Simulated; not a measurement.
# Al_i (6-fold void) in AlN (P6_3mc), charge 0

How does the lattice of AlN (P6_3mc) respond to Al_i (6-fold void) at charge 0, and which states lie at the filling edge? The model is a cell of 72 host atoms with 1 Al put in.

Main program and level: unnamed code; plane-wave PAW DFT, r2SCAN; relaxation and single points of a defect supercell.

## 1. Starting point

The cell holds 73 atoms: 37 Al and 36 N. Its edges and angles: a = 9.320 Å, b = 9.320 Å, c = 9.957 Å, α = 90.0°, β = 90.0°, γ = 120.0°. It derives from AlN (space group P6_3mc). Nearest the centre at fractional (0.768, 0.717, 0.095): Al73 at 0.00 Å, N71 at 1.82 Å, Al65 at 1.82 Å, N60 at 1.82 Å, Al62 at 1.82 Å, N68 at 1.82 Å, Al70 at 1.82 Å, Al33 at 2.78 Å.

Structure file:

```xyz
73
Lattice="9.3201 0.0000 0.0000 -4.6600 8.0714 0.0000 0.0000 0.0000 9.9571" Properties=species:S:1:pos:R:3 pbc="T T T"
Al    1.5533    0.8968    2.4853
Al    0.0000    1.7937    4.9746
N     1.5533    0.8968    4.3851
N     0.0000    1.7937    1.8958
Al    1.5533    0.8968    7.4639
Al    0.0000    1.7937    9.9532
N     1.5533    0.8968    9.3637
N     0.0000    1.7937    6.8744
Al    0.0000    3.5873    2.4853
Al   -1.5533    4.4841    4.9746
N     0.0000    3.5873    4.3851
N    -1.5533    4.4841    1.8958
Al    0.0000    3.5873    7.4639
Al   -1.5533    4.4841    9.9532
N     0.0000    3.5873    9.3637
N    -1.5533    4.4841    6.8744
Al   -1.5533    6.2778    2.4853
Al   -3.1067    7.1746    4.9746
N    -1.5533    6.2778    4.3851
N    -3.1067    7.1746    1.8958
Al   -1.5533    6.2778    7.4639
Al   -3.1067    7.1746    9.9532
N    -1.5533    6.2778    9.3637
N    -3.1067    7.1746    6.8744
Al    4.6600    0.8968    2.4853
Al    3.1067    1.7937    4.9746
N     4.6600    0.8968    4.3851
N     3.1067    1.7937    1.8958
Al    4.6600    0.8968    7.4639
Al    3.1067    1.7937    9.9532
N     4.6600    0.8968    9.3637
N     3.1067    1.7937    6.8744
Al    3.1067    3.5873    2.4853
Al    1.5533    4.4841    4.9746
N     3.1067    3.5873    4.3851
N     1.5533    4.4841    1.8958
Al    3.1067    3.5873    7.4639
Al    1.5533    4.4841    9.9532
N     3.1067    3.5873    9.3637
N     1.5533    4.4841    6.8744
Al    1.5533    6.2778    2.4853
Al    0.0000    7.1746    4.9746
N     1.5533    6.2778    4.3851
N     0.0000    7.1746    1.8958
Al    1.5533    6.2778    7.4639
Al    0.0000    7.1746    9.9532
N     1.5533    6.2778    9.3637
N     0.0000    7.1746    6.8744
Al    7.7667    0.8968    2.4853
Al    6.2134    1.7937    4.9746
N     7.7667    0.8968    4.3851
N     6.2134    1.7937    1.8958
Al    7.7667    0.8968    7.4639
Al    6.2134    1.7937    9.9532
N     7.7667    0.8968    9.3637
N     6.2134    1.7937    6.8744
Al    6.2134    3.5873    2.4853
Al    4.6600    4.4841    4.9746
N     6.2134    3.5873    4.3851
N     4.6600    4.4841    1.8958
Al    6.2134    3.5873    7.4639
Al    4.6600    4.4841    9.9532
N     6.2134    3.5873    9.3637
N     4.6600    4.4841    6.8744
Al    4.6600    6.2778    2.4853
Al    3.1067    7.1746    4.9746
N     4.6600    6.2778    4.3851
N     3.1067    7.1746    1.8958
Al    4.6600    6.2778    7.4639
Al    3.1067    7.1746    9.9532
N     4.6600    6.2778    9.3637
N     3.1067    7.1746    6.8744
Al    3.8171    5.7911    0.9459
```

Known beforehand: the electronic dielectric constant, (4.48, 4.48, 4.71), and the static one, (8.13, 8.13, 9.66), from a response run on this crystal (DFPT, PBEsol) at that run's own cell.

The cell's shortest repeat is 9.3 Å.

The total moment is held at 1 μB.

## 2. Relaxing the atoms, r2SCAN

Each atom starts 0.05 Å or so off its site in a random direction: a symmetric start keeps its symmetry, and would miss off-centre moves and Jahn–Teller distortions. Forces are taken at one point at (¼, ¼, ¼). The electron count is odd, so at least one spin is unpaired; this run locks the moment at 1 μB.

The input, q0_M1.relax/input.yaml:

```yaml
crystal:
  lattice:
    - [3.10669606, 3.0e-08, 0.0]
    - [-1.55334806, 2.6904777, 0.0]
    - [0.0, 0.0, 4.97856035]
  atoms:
    - { symbol: Al, position: [0.66666667, 0.33333333, 0.49920451] }
    - { symbol: Al, position: [0.33333333, 0.66666667, 0.99920451] }
    - { symbol: "N", position: [0.66666667, 0.33333333, 0.88079549] }
    - { symbol: "N", position: [0.33333333, 0.66666667, 0.38079549] }
  supercell: [3, 3, 2]
  defects:
    - { interstitial: { symbol: Al, position: [0.768304, 0.717485, 0.095] } }
basis:
  ecutwfc: 500
  xc_grid: 2
hamiltonian:
  xc: r2scan
kpoints:
  mp_grid: { grid: [1, 1, 1], shift: [0.25, 0.25, 0.25] }
magnetization:
  spin_polarized: true
  initial_magnetization: 1
  spin_locking: { lock_magnetization: hard }
scf:
  occupations: { method: fixed }
  max_iter: 60
output:
  forces: true
  charged_corrections: { epsilon: [4.48, 4.48, 4.71], static_epsilon: [8.13, 8.13, 9.66] }
relax:
  f_tol: 0.02
  max_steps: 80
  random_displacement: { amplitude: 0.05, seed: 9108 }
checkpoint:
  write: "../q0_M1.relax.run"
  compress: false
  write_wavefunctions: true
  write_every: 100000
```

On the command line:

```console
$ dft run input.yaml --threads 4 --pin off --max-ram 7536MiB --backend cpu --events-out ev --progress --plain --runs-dir out
```

Numbers of over 12 decimals in the logs are rounded to 6 here.

Log:

```text
[... repeated set-up lines and file paths are left out, and long positions are rounded to six places ...]
Warning: This run holds its total moment fixed (magnetization.spin_locking.lock_magnetization: hard) and mixes its density by anderson or broyden (scf.mixing.algorithm, typed or taken by auto). [...]
Engine: dft, aarch64-unknown-linux-gnu
Pseudopotentials: kind: paw
Pseudopotential: Al, paw, valence charge 3, recommended cutoff 500 eV (meta_gga), Al.paw
Pseudopotential: N, paw, valence charge 5, recommended cutoff 500 eV (meta_gga), N.paw
Functional definition: r2SCAN
  parameter k0 = 0.174
  parameter k1 = 0.065
  parameter a1 = 4.9479
  exchange = r2scan_x(k0 = k0, k1 = k1, a1 = a1)
  correlation = r2scan_c
Crystal: 73 atoms, lattice volume = 749.039 Å³
Basis set: ecut = 500 eV, 18913 PW (Γ), exchange–correlation on 144×144×150 points (8 copies of the dense FFT grid, shifted against one another)
Bands: 219, of which v1, the nominal top of the filled ones, is band 146 counted from 1 (145 counted from 0)
Symmetry: 1 space group operations
k-points: 1
Non-local potential: Al, projectors of the file, l = 0: 2, l = 1: 2, l = 2: 1
Non-local potential: N, projectors of the file, l = 0: 2, l = 1: 2, l = 2: 1
PAW form: soft (Blöchl's): semilocal exchange-correlation on the pseudo side does not see the compensation charge
PAW frozen core: Al, regenerated for the run's functional (the file was generated under x = pbe(κ = 0.804, μ = 0.219515), c = pbe(β = 0.066725))
PAW frozen core: N, regenerated for the run's functional (the file was generated under x = pbe(κ = 0.804, μ = 0.219515), c = pbe(β = 0.066725))
PAW one-centre angular grid: Al, 302 points (default); XC on 160 Gauss nodes
PAW one-centre angular grid: N, 302 points (default); XC on 160 Gauss nodes
Initial density: superposition of atomic densities (chi_scale 0.1, normalization cell, long waves kept (reshape's long-wave potential 0.16 eV rms))
Starting moments: Σ|m| = 1 μB on 73 of 73 sites
Initial wavefunctions: pseudopotential atomic-orbital guess
Functional: x = r2scan, c = r2scan; τ floored in thin density (d = 2e-4 eV/Å³)
SCF iter   1: F=—  HF=-33982.462787 eV  |F-HF|=—  |Δ(HF+E_count)|=         —  Δρ=6.76e-2 (↑6.76e-2 ↓6.73e-2)  dr2=1.72e2  dr2_τ=5.19e0  dr2_m=1.91e-1  M=1.000 μB ∫|m|=1.010 μB  β_m=1.20  ethr=3.10e-3  ⟨swp⟩=5.0  Hψ=1516  notcnv=0  defer=142
preconditioner: auto → Resta (q_TF=auto, 2.331 Å⁻¹)  ε∞=3.3  [insulator: Δε(μ)=1.227 eV  Ē_g=15.247 eV  n_scr=156 (ndim 8)  ℏωp=23.1 eV  f_vac=0.000  ε∞_Penn≈3.3]
spin=Collinear: Resta preconditioning applied to the charge; magnetization (m = ρ↑ − ρ↓) channel mixes plain (no charge-response kernel on spin).
SCF iter   2: F=—  HF=-33949.544868 eV  |F-HF|=—  |Δ(HF+E_count)|=    3.29e1  Δρ=3.52e-2 (↑3.52e-2 ↓3.52e-2)  dr2=4.88e1  dr2_τ=6.72e-1  dr2_m=5.80e-3  M=1.000 μB ∫|m|=1.109 μB  β_m=1.20  ethr=3.10e-3  ⟨swp⟩=3.0  Hψ=760  notcnv=0  defer=142  κ⁻¹=1.0e0(r=1)
SCF iter   3: F=—  HF=-33943.627697 eV  |F-HF|=—  |Δ(HF+E_count)|=    5.92e0  Δρ=1.77e-2 (↑1.76e-2 ↓1.77e-2)  dr2=6.27e0  dr2_τ=1.81e-1  dr2_m=6.25e-3  M=1.000 μB ∫|m|=1.191 μB  β_m=1.20  ethr=3.10e-3  ⟨swp⟩=3.0  Hψ=917  notcnv=0  defer=139  κ⁻¹=7.3e-2(r=2)
SCF iter   4: F=—  HF=-33944.431953 eV  |F-HF|=—  |Δ(HF+E_count)|=   8.04e-1  Δρ=1.18e-2 (↑1.17e-2 ↓1.18e-2)  dr2=2.09e0  dr2_τ=3.15e-2  dr2_m=1.60e-3  M=1.000 μB ∫|m|=1.134 μB  β_m=1.20  ethr=2.16e-3  ⟨swp⟩=2.5  Hψ=388  notcnv=0  defer=141  κ⁻¹=8.1e-3(r=3)
SCF iter   5: F=—  HF=-33944.569558 eV  |F-HF|=—  |Δ(HF+E_count)|=   1.38e-1  Δρ=2.74e-3 (↑2.62e-3 ↓2.74e-3)  dr2=1.65e-1  dr2_τ=2.03e-3  dr2_m=1.55e-3  M=1.000 μB ∫|m|=1.136 μB  β_m=1.20  ethr=7.17e-4  ⟨swp⟩=2.5  Hψ=499  notcnv=0  defer=140  κ⁻¹=1.0e-3(r=4)
SCF iter   6: F=—  HF=-33944.600476 eV  |F-HF|=—  |Δ(HF+E_count)|=   3.09e-2  Δρ=9.20e-4 (↑8.70e-4 ↓9.20e-4)  dr2=1.81e-2  dr2_τ=2.45e-4  dr2_m=3.79e-4  M=1.000 μB ∫|m|=1.121 μB  β_m=1.20  ethr=5.69e-5  ⟨swp⟩=2.5  Hψ=605  notcnv=0  defer=143  κ⁻¹=3.2e-4(r=5)
SCF iter   7: F=—  HF=-33944.606232 eV  |F-HF|=—  |Δ(HF+E_count)|=   5.76e-3  Δρ=5.25e-4 (↑5.25e-4 ↓5.19e-4)  dr2=4.68e-3  dr2_τ=7.87e-5  dr2_m=2.17e-5  M=1.000 μB ∫|m|=1.122 μB  β_m=1.20  ethr=6.23e-6  ⟨swp⟩=3.0  Hψ=605  notcnv=0  defer=143  κ⁻¹=2.0e-5(r=6)
SCF iter   8: F=—  HF=-33944.606235 eV  |F-HF|=—  |Δ(HF+E_count)|=   2.82e-6  Δρ=2.57e-4 (↑2.52e-4 ↓2.57e-4)  dr2=1.03e-3  dr2_τ=1.72e-5  dr2_m=2.06e-5  M=1.000 μB ∫|m|=1.123 μB  β_m=1.20  ethr=1.61e-6  ⟨swp⟩=2.0  Hψ=733  notcnv=0  defer=143  κ⁻¹=6.4e-6(r=7)
SCF iter   9: F=—  HF=-33944.606541 eV  |F-HF|=—  |Δ(HF+E_count)|=   3.05e-4  Δρ=9.92e-5 (↑9.51e-5 ↓9.92e-5)  dr2=1.96e-4  dr2_τ=2.39e-6  dr2_m=3.94e-6  M=1.000 μB ∫|m|=1.122 μB  β_m=1.20  ethr=3.55e-7  ⟨swp⟩=2.5  Hψ=526  notcnv=0  defer=143  κ⁻¹=1.8e-6(r=8)
SCF iter  10: F=—  HF=-33944.606602 eV  |F-HF|=—  |Δ(HF+E_count)|=   6.18e-5  Δρ=3.29e-5 (↑3.27e-5 ↓3.29e-5)  dr2=3.46e-5  dr2_τ=3.09e-7  dr2_m=2.85e-7  M=1.000 μB ∫|m|=1.122 μB  β_m=1.20  ethr=6.75e-8  ⟨swp⟩=2.5  Hψ=596  notcnv=0  defer=143  κ⁻¹=5.2e-7(r=8)
SCF iter  11: F=—  HF=-33944.606603 eV  |F-HF|=—  |Δ(HF+E_count)|=   2.00e-7  Δρ=1.74e-5 (↑1.59e-5 ↓1.74e-5)  dr2=5.91e-6  dr2_τ=1.06e-7  dr2_m=1.05e-7  M=1.000 μB ∫|m|=1.123 μB  β_m=1.20  ethr=3.44e-9  ⟨swp⟩=4.0  Hψ=1031  notcnv=0  κ⁻¹=1.8e-6(r=8)
SCF iter  12: F=-33944.606602 eV  HF=-33944.606602 eV  |F-HF|=3.69e-7  |Δ(HF+E_count)|=   2.20e-7  Δρ=8.47e-6 (↑8.47e-6 ↓8.46e-6)  dr2=9.75e-7  dr2_τ=2.95e-8  dr2_m=1.53e-8  M=1.000 μB ∫|m|=1.123 μB  ethr=2.03e-9  ⟨swp⟩=3.5  Hψ=1030  notcnv=0
SCF 1 converged in 12 iterations: F = -33944.606602 eV  dr2 = 9.75e-7
  greatest PAW one-centre occupation: 0.821 electrons in one spin orbital (limit 2), on the N atom at site 67 (counted from 0), in its partial waves of l = 0
relax step   1: F+E_penalty+E_count = -33944.60660210 eV  Δ(F+E_penalty+E_count) = +0.000e0 eV  max|allowed force component| = 1.232e1 eV/Å  Δτ_max = 0.0000 Å  (12 SCF iters, dr2 threshold 1.00e-5 eV, accepted)
[... the SCF cycles and remarks between the steps are left out from here to the last step ...]
relax step   2: F+E_penalty+E_count = -33951.66704766 eV  Δ(F+E_penalty+E_count) = -7.060e0 eV  max|allowed force component| = 4.444e0 eV/Å  Δτ_max = 0.1919 Å  (9 SCF iters, dr2 threshold 1.00e-4 eV, accepted)
relax step   3: F+E_penalty+E_count = -33954.22476259 eV  Δ(F+E_penalty+E_count) = -2.558e0 eV  max|allowed force component| = 1.591e0 eV/Å  Δτ_max = 0.2000 Å  (21 SCF iters, dr2 threshold 1.00e-4 eV, accepted)
[...]
relax step  13: F+E_penalty+E_count = -33956.45978653 eV  Δ(F+E_penalty+E_count) = +8.485e-5 eV  max|allowed force component| = 8.761e-2 eV/Å  Δτ_max = 0.0166 Å  (9 SCF iters, rejected (line search))
relax step  14: F+E_penalty+E_count = -33956.46150366 eV  Δ(F+E_penalty+E_count) = -1.632e-3 eV  max|allowed force component| = 2.316e-2 eV/Å  Δτ_max = 0.0082 Å  (9 SCF iters, accepted)
SCF iter   1: F=—  HF=-33956.462238 eV  |F-HF|=—  |Δ(HF+E_count)|=         —  Δρ=8.34e-5 (↑8.34e-5 ↓8.18e-5)  dr2=2.12e-4  dr2_τ=1.76e-4  dr2_m=2.45e-6  M=1.000 μB ∫|m|=1.199 μB  β_m=1.20  ethr=9.81e-7  ⟨swp⟩=4.0  Hψ=851  notcnv=0  defer=143
SCF iter   2: F=—  HF=-33956.462216 eV  |F-HF|=—  |Δ(HF+E_count)|=   2.24e-5  Δρ=6.04e-5 (↑6.04e-5 ↓6.02e-5)  dr2=1.17e-4  dr2_τ=4.29e-7  dr2_m=2.09e-7  M=1.000 μB ∫|m|=1.198 μB  β_m=1.20  ethr=7.28e-8  ⟨swp⟩=2.5  Hψ=709  notcnv=0  defer=133  κ⁻¹=1.0e0(r=1)
SCF iter   3: F=—  HF=-33956.462197 eV  |F-HF|=—  |Δ(HF+E_count)|=   1.88e-5  Δρ=3.12e-5 (↑3.08e-5 ↓3.12e-5)  dr2=2.92e-5  dr2_τ=1.59e-7  dr2_m=3.54e-8  M=1.000 μB ∫|m|=1.198 μB  β_m=1.20  ethr=4.02e-8  ⟨swp⟩=2.0  Hψ=524  notcnv=0  defer=133  κ⁻¹=1.6e-1(r=2)
SCF iter   4: F=—  HF=-33956.461631 eV  |F-HF|=—  |Δ(HF+E_count)|=   5.66e-4  Δρ=1.31e-5 (↑1.21e-5 ↓1.31e-5)  dr2=3.75e-6  dr2_τ=3.38e-8  dr2_m=4.65e-8  M=1.000 μB ∫|m|=1.198 μB  β_m=1.20  ethr=1.00e-8  ⟨swp⟩=2.0  Hψ=524  notcnv=0  defer=133  κ⁻¹=8.9e-3(r=3)
SCF iter   5: F=—  HF=-33956.461632 eV  |F-HF|=—  |Δ(HF+E_count)|=   8.18e-7  Δρ=5.37e-6 (↑5.37e-6 ↓5.36e-6)  dr2=6.99e-7  dr2_τ=5.25e-9  dr2_m=2.49e-9  M=1.000 μB ∫|m|=1.198 μB  β_m=1.20  ethr=1.29e-9  ⟨swp⟩=3.0  Hψ=598  notcnv=0  defer=133  κ⁻¹=8.0e-4(r=4)
SCF iter   6: F=—  HF=-33956.461632 eV  |F-HF|=—  |Δ(HF+E_count)|=   1.52e-7  Δρ=2.29e-6 (↑2.29e-6 ↓2.26e-6)  dr2=1.10e-7  dr2_τ=9.73e-10  dr2_m=2.11e-9  M=1.000 μB ∫|m|=1.198 μB  β_m=1.20  ethr=2.40e-10  ⟨swp⟩=2.0  Hψ=524  notcnv=0  defer=133  κ⁻¹=2.2e-4(r=5)
SCF iter   7: F=—  HF=-33956.461632 eV  |F-HF|=—  |Δ(HF+E_count)|=   4.72e-8  Δρ=1.06e-6 (↑1.06e-6 ↓1.03e-6)  dr2=2.44e-8  dr2_τ=2.48e-10  dr2_m=3.27e-10  M=1.000 μB ∫|m|=1.198 μB  β_m=1.20  ethr=3.44e-11  ⟨swp⟩=3.5  Hψ=957  notcnv=0  κ⁻¹=8.7e-5(r=6)
SCF iter   8: F=-33956.461632 eV  HF=-33956.461632 eV  |F-HF|=1.67e-9  |Δ(HF+E_count)|=   1.08e-8  Δρ=4.44e-7 (↑4.44e-7 ↓4.31e-7)  dr2=3.73e-9  dr2_τ=3.79e-11  dr2_m=3.44e-11  M=1.000 μB ∫|m|=1.198 μB  ethr=8.38e-12  ⟨swp⟩=3.0  Hψ=848  notcnv=0
SCF 15 converged in 8 iterations: F = -33956.461632 eV  dr2 = 3.73e-9
relax step  15: F+E_penalty+E_count = -33956.46163230 eV  Δ(F+E_penalty+E_count) = -1.286e-4 eV  max|allowed force component| = 1.117e-2 eV/Å  Δτ_max = 0.0038 Å  (8 SCF iters, accepted)
NSCF: frozen V_eff on 1 k-points
the band table was solved once a step of the walk had ended and its energy, with any forces and stress, was formed, with the checks that follow a solve (2455 applications of the Hamiltonian). They found nothing against the state; [...]
iter 1 solved again at ethr=1.29e-12 eV; its pass at ethr=3.10e-3 eV (dr2=3.74e-9 eV) is discarded
SCF iter   1: F=—  HF=-33956.461632 eV  |F-HF|=—  |Δ(HF+E_count)|=         —  Δρ=4.44e-7 (↑4.44e-7 ↓4.30e-7)  dr2=3.71e-9  dr2_τ=3.78e-11  dr2_m=3.40e-11  M=1.000 μB ∫|m|=1.198 μB  β_m=1.20  ethr=1.29e-12  ⟨swp⟩=2.0  Hψ=1501  notcnv=0
SCF iter   2: F=-33956.461632 eV  HF=-33956.461632 eV  |F-HF|=1.03e-9  |Δ(HF+E_count)|=   1.03e-9  Δρ=3.28e-7 (↑3.28e-7 ↓3.24e-7)  dr2=2.16e-9  dr2_τ=1.99e-11  dr2_m=1.67e-12  M=1.000 μB ∫|m|=1.198 μB  ethr=1.27e-12  ⟨swp⟩=2.0  Hψ=665  notcnv=0
SCF 16 converged in 2 iterations: F = -33956.461632 eV  dr2 = 2.16e-9
NSCF: frozen V_eff on 1 k-points
the band table was solved once a step of the walk had ended and its energy, with any forces and stress, was formed, with the checks that follow a solve (1600 applications of the Hamiltonian). They found nothing against the state; [...]
SCF converged after 2 iterations
Stability not checked: this state was not tested for a lower state beside it, because the mixer in use, unlike msr1, does not test its closes by its own steps (another_mixer; see scf.mixing.algorithm and scf.lower_state_search)
Magnetization: 1.0000 μB (146.0000 up, 145.0000 down)
Absolute magnetization: 1.2084 μB (∫|ρ↑−ρ↓|, with the PAW one-centre terms)
Spin contamination: 0.0186 ħ² per cell (⟨S²⟩ above its minimum at these occupations)
Per-site moments (μB) at R_I (Å): [(0.000141805, 0.775376), (0.000298585, 0.764604), (0.000584165, 0.778006), [... 70 left out ...]
Free energy (F): -33956.461632 eV
Harris-Foulkes:  -33956.461632 eV  (|F-HF|=1.03e-9)
Internal energy: -33956.461632 eV  (E = F + TS)
E sigma→0 (E₀):  -33956.461632 eV
Fermi energy:    11.249307 (↑ 11.249307, ↓ 10.099198) eV
--- Per-component energies (eV) ---
  E_band       = 477.117159
  E_kinetic    = 5837.282622
  E_local      = -8113.502201  (includes V_loc(G=0)·N_el)
  E_nonlocal   = 1972.421635
  E_hartree    = 2869.713911
  E_xc         = -3606.725395
  E_vxc        = -4337.041268  (∫ρ·V_xc dr)
  E_paw        = -22165.439618  (= ΣΔE_a)
  E_vpaw       = -853.988700  (= ΣTr[D̂ρ^β])
  E_aug_tail   = 0.000668  (compensation charges beyond the density's cutoff)
  E_vtau       = 232.516677  (kinetic-family band-sum trace: ∫τ·v_τ [+ j·A + Jᵃ·Aᵃ] dr)
  E_ewald      = -10746.924931
  E_core_change = -3.288323  (= ΣΔE_core)
  E_smearing   = -0.000000  (= −TS)
  E_closure    = 0.000000  (closes the sum)
  Σ components = -33956.461632   (vs F -33956.461632, Δ=0.00e0)
--- Forces (eV/Å), atoms counted from 1 ---
  atom   1  Al     0.00115378    -0.00663058    -0.00054445
  atom   2  Al    -0.00027665     0.00111263     0.00550120
  [... 30 atoms left out ...]
  atom  33  Al    -0.00230367     0.00304365     0.00061172
  [... 5 atoms left out ...]
  atom  39  N      0.00081443    -0.00688075     0.00045137
  [... 1 atom left out ...]
  atom  41  Al     0.00633597     0.00079851    -0.00332354
  [... 18 atoms left out ...]
  atom  60  N      0.00025947    -0.00303969    -0.00150819
  [... 1 atom left out ...]
  atom  62  Al    -0.00202149     0.00228534     0.00299104
  [... 2 atoms left out ...]
  atom  65  Al    -0.00202052     0.00564899    -0.00208658
  [... 2 atoms left out ...]
  atom  68  N     -0.00122810    -0.00413200    -0.00086645
  [... 1 atom left out ...]
  atom  70  Al    -0.00190461    -0.00640737     0.00818410
  atom  71  N     -0.00058170     0.00398091     0.00631112
  [... 1 atom left out ...]
  atom  73  Al     0.00289683     0.00863475    -0.00805121
  max |Σ_I F_I| component: 6.56e-2 eV/Å
--- Band table (eV) ---
  k-point 0 ↑: bands = ["-8.8887", "-8.5218", "-8.3661", "-8.1895", [... 211 left out ...] "18.1848", "18.3477", "18.4354", "18.5189"]
  k-point 0 ↓: bands = ["-8.8596", "-8.5052", "-8.3553", "-8.1778", [... 211 left out ...] "18.2053", "18.3784", "18.4733", "18.5427"]
--- Relaxed structure (15 steps of the walk, 13 accepted, 0 SCFs on fresh bases) ---
  F+E_penalty+E_count = -33956.46163230 eV   max|allowed force component| = 1.117e-2 eV/Å
  atoms:
    - { symbol: Al, position: [0.223359, 0.111722, 0.247683] }
    - { symbol: Al, position: [0.112926, 0.222434, 0.499490] }
    [... 30 atoms left out ...]
    - { symbol: Al, position: [0.552181, 0.436372, 0.255980] }
    [... 5 atoms left out ...]
    - { symbol: N, position: [0.549997, 0.431983, 0.931466] }
    [... 1 atom left out ...]
    - { symbol: Al, position: [0.533309, 0.780011, 0.283450] }
    [... 18 atoms left out ...]
    - { symbol: N, position: [0.780545, 0.567786, 0.195228] }
    [... 1 atom left out ...]
    - { symbol: Al, position: [0.775113, 0.559918, 0.983867] }
    [... 2 atoms left out ...]
    - { symbol: Al, position: [0.915889, 0.781816, 0.282915] }
    [... 2 atoms left out ...]
    - { symbol: N, position: [0.768048, 0.868965, 0.276342] }
    [... 1 atom left out ...]
    - { symbol: Al, position: [0.778893, 0.885500, 0.947881] }
    - { symbol: N, position: [0.903504, 0.774726, 0.912576] }
    [... 1 atom left out ...]
    - { symbol: Al, position: [0.695422, 0.720714, 0.134962] }
```

Run time: 8.1 min. Hardware: 4 threads of Arm Neoverse V1, shared host; peak memory 2.7 GiB; 32 min of CPU time.

Step by step:

```csv
step,energy less that of the first step (eV),largest force component (eV/Å)
1,0.0000,12.3227
2,-7.0604,4.4441
3,-9.6182,1.5915
4,-10.5527,1.3115
5,-11.1365,1.0227
6,-11.2416,1.1131
7,-11.5451,0.6339
8,-11.6468,0.1914
9,-11.7711,0.5141
10,-11.8315,0.3003
11,-11.8250,0.2512
12,-11.8533,0.0587
13,-11.8532,0.0876
14,-11.8549,0.0232
15,-11.8550,0.0112
```

Relaxation steps 11, 13 were tried and not accepted.

The atoms that moved most (Å, from the sites as typed, ahead of the random displacement, the mean shift of all atoms taken out):

```csv
atom,dx,dy,dz,length
N68,0.003,-0.151,0.853,0.866
Al73,-0.693,0.036,0.395,0.799
Al70,0.027,-0.017,-0.518,0.519
Al65,0.234,0.043,0.329,0.406
Al41,-0.217,0.028,0.334,0.399
N71,0.151,-0.015,-0.280,0.319
N47,-0.121,0.003,-0.263,0.289
N43,-0.124,-0.040,0.249,0.281
```

The largest force component ends at 0.0112 eV/Å, within the tolerance of 0.02 eV/Å. The energy fell by 11.86 eV, counted from the randomly displaced start.

Neighbours of Al73 at the end:

```csv
atom,distance (Å)
N68,1.848
N60,2.038
N36,2.053
Al70,2.289
Al65,2.355
Al41,2.368
Al38,2.483
Al62,2.485
```

(Continued in part 2 of 2.)

[Logs are printed without paths, hosts, clocks, repeated set-up lines and the standing remarks that a program may print on its own settings, such as how far it seeks lower states.]

[Hosts, paths, dates, database ids (printed as entryN), source tags and the programs' standing remarks are cut or masked in the printed files.]

[A defect's name tells the site on which it was built; relaxed atoms can leave that site.]

[For some hosts the program warned that the k-mesh of the response run may be too coarse for force constants and the static dielectric constant; such warnings are not shown here.]
